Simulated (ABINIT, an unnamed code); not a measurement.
# CsH (Fm-3m): G0W0 on several meshes in ABINIT, part 2 of 2

Aim: the GW shift of CsH (Fm-3m) against the k mesh.

ABINIT 10.8.3.22 (patched build); LDA and many-body steps on it, plane waves. Known limits of the many-body steps: not at the basis limit; no spin-orbit coupling; coarse k mesh.

So far. Step 4 (4×4×4): The gap on the mesh goes from 1.96 eV to 4.02 eV, a correction of +2.06 eV. Step 5 (Empty states on the mesh, 2×2×2 mesh, 51 bands): On this mesh the gap is 1.956 eV.

The database entry behind the starting cell differs from later determinations by our own check (0.1 to 0.3 % short, probably kX units), so it need not match the best structure at ambient conditions.

### Step 6. Screening, 2×2×2 mesh, 47 bands, screening to 114.3 eV

This step: RPA screening on LDA, plane waves, norm-conserving pseudopotentials.

Contents of run.abi:

```
acell 3*1.0 Angstrom
rprim 
  -0.000000000000 3.188000000000 3.188000000000
  3.188000000000 -0.000000000000 3.188000000000
  3.188000000000 3.188000000000 -0.000000000000
ntypat 2
znucl 55 1
natom 2
typat 1 2
xred 
  0.000000000000 0.000000000000 0.000000000000
  0.500000000000 0.500000000000 0.500000000000
pp_dirpath "pseudos"
pseudos "Cs.upf, H.upf"
ecut 31
ngkpt 2 2 2
nshiftk 1
shiftk 0 0 0
kptopt 1
chksymbreak 0
istwfk *1
occopt 1
irdwfk 1
optdriver 3
nband 47
ecuteps 4.2
inclvkb 2
awtr 1
symchi 1
indata_prefix "in"
outdata_prefix "out"
tmpdata_prefix "tmp"
```

The run is started by

```sh
$ abinit run.abi > log
```

Numbers of over 12 decimals in the logs are rounded to 6 here.

What it wrote:

```text
.Version 10.8.3.22 of ABINIT. v10.8.2 released Aug 2026.

 Symmetries : space group Fm -3 m (#225); Bravais cF (face-center cubic)
[... echo of the input left out ...]
== DATASET  1 ==================================================================
-   mpi_nproc: 1, omp_nthreads: -1 (-1 if OMP is not activated)

--- !DatasetInfo
iteration_state: {dtset: 1, }
dimensions: {natom: 2, nkpt: 3, mband: 47, nsppol: 1, nspinor: 1, nspden: 1, mpw: 3647, }
cutoff_energies: {ecut:  31.0, pawecutdg:  -1.0, }
electrons: {nelect:   1.00000000E+01, charge:   0.00000000E+00, occopt:   1.00000000E+00, tsmear:   1.00000000E-02, }

 SCREENING: Calculation of the susceptibility and dielectric matrices

 Based on a program developped by R.W. Godby, V. Olevano, G. Onida, and L. Reining.
 Incorporated in ABINIT by V. Olevano, G.-M. Rignanese, and M. Torrent.
.Using double precision arithmetic ; gwpc =  8

[... cell and pseudopotentials left out ...]
--------------------------------------------------------------------------------

 ==== K-mesh for the wavefunctions ====
 Number of points in the irreducible wedge :     3
[... list of points left out ...]
 Together with 48 symmetry operations and time-reversal symmetry
 yields     8 points in the full Brillouin Zone.

 ==== Q-mesh for the screening function ====
 Number of points in the irreducible wedge :     3
[... list of points left out ...]
 Together with 48 symmetry operations and time-reversal symmetry
 yields     8 points in the full Brillouin Zone.

 setmesh: FFT mesh size selected  =    30x   30x   30
          total number of points  =        27000

 vcoul_init : cutoff-mode = AUXILIARY_FUNCTION
 q-points for optical limit:   1
     1)      0.000010    0.000020    0.000030

- screening: taking advantage of time-reversal symmetry
- Maximum band index for partially occupied states nbvw = 5
- Remaining bands to be divided among processors   nbcw = 42
- Number of bands treated by each node ~42

 Number of electrons calculated from density =   10.0000; Expected =   10.0000
 average of density, n =  0.022867
 r_s =    2.1856
 omega_plasma =   14.5870 [eV]

 calculating chi0 at frequencies [eV] :
  1    0.000000E+00    0.000000E+00
  2    0.000000E+00    1.458696E+01

--------------------------------------------------------------------------------
  q-point number  1        q = ( 0.000000, 0.000000, 0.000000) [r.l.u.]
--------------------------------------------------------------------------------
[... chi0 elements left out ...]
 For q-point:  0.000010 0.000020 0.000030
  dielectric constant =   5.8355
  dielectric constant without local fields =   6.7330

  Average fulfillment of the sum rule on Im[epsilon] for q-point    1 :     69.06  [%]
[... wings left out ...]
  q-point number  2        q = ( 0.500000, 0.000000, 0.000000) [r.l.u.]
--------------------------------------------------------------------------------
[... chi0 elements left out ...]
  Average fulfillment of the sum rule on Im[epsilon] for q-point    2 :     83.65  [%]

 [... 1 further q-points ...]
```

Numbers from this step:

- ε∞ with local fields, on this mesh, along the program's q direction: 5.835
- the same without local fields: 6.733
- plasma frequency: 14.59 eV
- plane waves in the screening matrix: 169

### Step 7. 2×2×2

This step: G0W0 on LDA, plane waves, norm-conserving pseudopotentials.

Edit run.abi of step 6 so:

```diff
@@ -23,8 +23,17 @@
 irdwfk 1
-optdriver 3
+optdriver 4
 nband 47
+gwcalctyp 0
+ecutsigx 31
+symsigma 1
+nkptgw 2
+kptgw 
+  0.5000000000 0.0000000000 0.0000000000
+  0.0000000000 0.0000000000 0.0000000000
+bdgw 
+  3 8
+  2 8
 ecuteps 4.2
-inclvkb 2
-awtr 1
-symchi 1
+irdscr 1
+ppmodel 1
 indata_prefix "in"
```

The run is started by

```sh
$ abinit run.abi > log
```

What it wrote:

```text
.Version 10.8.3.22 of ABINIT. v10.8.2 released Aug 2026.

 Symmetries : space group Fm -3 m (#225); Bravais cF (face-center cubic)
[... echo of the input left out ...]
== DATASET  1 ==================================================================
-   mpi_nproc: 1, omp_nthreads: -1 (-1 if OMP is not activated)

--- !DatasetInfo
iteration_state: {dtset: 1, }
dimensions: {natom: 2, nkpt: 3, mband: 47, nsppol: 1, nspinor: 1, nspden: 1, mpw: 3647, }
cutoff_energies: {ecut:  31.0, pawecutdg:  -1.0, }
electrons: {nelect:   1.00000000E+01, charge:   0.00000000E+00, occopt:   1.00000000E+00, tsmear:   1.00000000E-02, }

 SIGMA: Calculation of the GW corrections

 Based on a program developped by R.W. Godby, V. Olevano, G. Onida, and L. Reining.
 Incorporated in ABINIT by V. Olevano, G.-M. Rignanese, and M. Torrent.
.Using double precision arithmetic ; gwpc =  8

[... cell and pseudopotentials left out ...]
--------------------------------------------------------------------------------

 ==== K-mesh for the wavefunctions ====
 Number of points in the irreducible wedge :     3
[... list of points left out ...]
 Together with 48 symmetry operations and time-reversal symmetry
 yields     8 points in the full Brillouin Zone.

 ==== Q-mesh for screening function ====
 Number of points in the irreducible wedge :     3
[... list of points left out ...]
 Together with 48 symmetry operations and time-reversal symmetry
 yields     8 points in the full Brillouin Zone.

 vcoul_init : cutoff-mode = AUXILIARY_FUNCTION
 q-points for optical limit:   1
     1)      0.000010    0.000020    0.000030
 setmesh: FFT mesh size selected  =    45x   45x   45
          total number of points  =        91125

 Number of electrons calculated from density =   10.0000; Expected =   10.0000
[...]
number of omega for Sigma on real axis              0
 max omega for Sigma on real axis  [eV]           0.00
 zcut for avoiding poles [eV]                     0.10

 EPSILON^-1 parameters (SCR file):
 dimension of the eps^-1 matrix on file            169
 dimension of the eps^-1 matrix used               169
 number of plane-waves for wavefunctions          3647
 number of bands                                    47
 number of q-points in IBZ                           3
 number of frequencies                               2
 number of real frequencies                          1
 number of imag frequencies                          1

 matrix elements of self-energy operator (all in [eV])

 Perturbative Calculation

--- !SelfEnergy_ee
iteration_state: {dtset: 1, }
kpoint     : [   0.500,    0.000,    0.000, ]
spin       : 1
KS_gap     :    1.956
QP_gap     :    3.457
Delta_QP_KS:    1.501
data: !SigmaeeData |
     Band     E0 <VxcDFT>   SigX SigC(E0)      Z dSigC/dE  Sig(E)    E-E0       E
        3  -6.239 -12.945 -16.827   2.759   0.774  -0.293 -13.814  -0.869  -7.108
        4  -6.239 -12.945 -16.827   2.759   0.774  -0.293 -13.814  -0.869  -7.108
        5   1.748 -10.207 -13.117   2.062   0.763  -0.311 -10.855  -0.647   1.100
[...]
--- !SelfEnergy_ee
iteration_state: {dtset: 1, }
kpoint     : [   0.000,    0.000,    0.000, ]
spin       : 1
KS_gap     :    6.878
QP_gap     :    8.658
Delta_QP_KS:    1.780
data: !SigmaeeData |
     Band     E0 <VxcDFT>   SigX SigC(E0)      Z dSigC/dE  Sig(E)    E-E0       E
[...]
7   6.764  -8.056  -3.224  -3.389   0.799  -0.252  -6.904   1.153   7.917
        8   6.764  -8.056  -3.224  -3.389   0.799  -0.252  -6.904   1.153   7.917

== END DATASET(S) ==============================================================
================================================================================

 -outvars: echo values of variables after computation  --------
           etotal      0.0000000000E+00
            nband          47
             nkpt           3
          spgroup         225
 [... the other variables as echoed above ...]

 Calculation completed.
```

This step gave:

* G0W0 gap on the points computed: 3.458 eV
* starting gap on the mesh: 1.956 eV
* k of the valence top: 0.5, 0, 0
* k of the conduction bottom: 0.5, 0, 0
* Z at the valence top: 0.763
* Z at the conduction bottom: 0.81
* least direct G0W0 gap on the computed points: 3.458 eV

Against G0W0 in ABINIT (4×4×4 mesh, 47 bands, screening to 114.3 eV, Godby-Needs plasmon pole), the gap moves by −0.561 eV.

### Step 8. The runs together

```tsv
run	mesh	bands	screening cutoff (eV)	DFT gap (eV)	gap on the mesh (eV)	direct (eV)	ε∞ used
4×4×4	4×4×4	47	114.3	1.956	4.019	4.019	3.24
2×2×2	2×2×2	47	114.3	1.956	3.458	3.458	5.84
```

### Step 9. Results

| Item | Value |
| --- | --- |
| 4×4×4 | 4.019 eV |
| 2×2×2 | 3.458 eV |
| known limits | not at the basis limit; no spin-orbit coupling; coarse k mesh |

2×2×2: −0.561 eV against 4×4×4. Bands and cutoff are finite, so the gap is not at the basis limit. The miss can reach some tenths of an eV and take either sign; the mesh is an error of its own. In the G0W0 runs levels were corrected at 2 k points alone, so a gap called «on the mesh» is the least over those, and an edge elsewhere would be missed. The many-body steps are scalar-relativistic: spin-orbit coupling is not in them.

[Paths, hosts, dates, memory and timing lines, banners, echoed tables and standing remarks are left out of the program output.]

[Logs are printed without paths, hosts, clocks, repeated set-up lines and the standing remarks that a program may print on its own settings, such as how far it seeks lower states.]

[Runs of the session that timed out or met a known fault of the program may be left out.]

[Hosts, paths, dates, database ids (printed as entryN), source tags and the programs' standing remarks are cut or masked in the printed files.]

[G0W0 gaps are taken among the corrected bands and points alone; a level outside them can change the order at an edge.]

[Where the unnamed code stands beside ABINIT at settings called matched, ABINIT's density can come from a denser mesh and the files from another edition; pairs whose starting gaps differed by over 0.03 eV were left out, so agreement reads better than it is.]
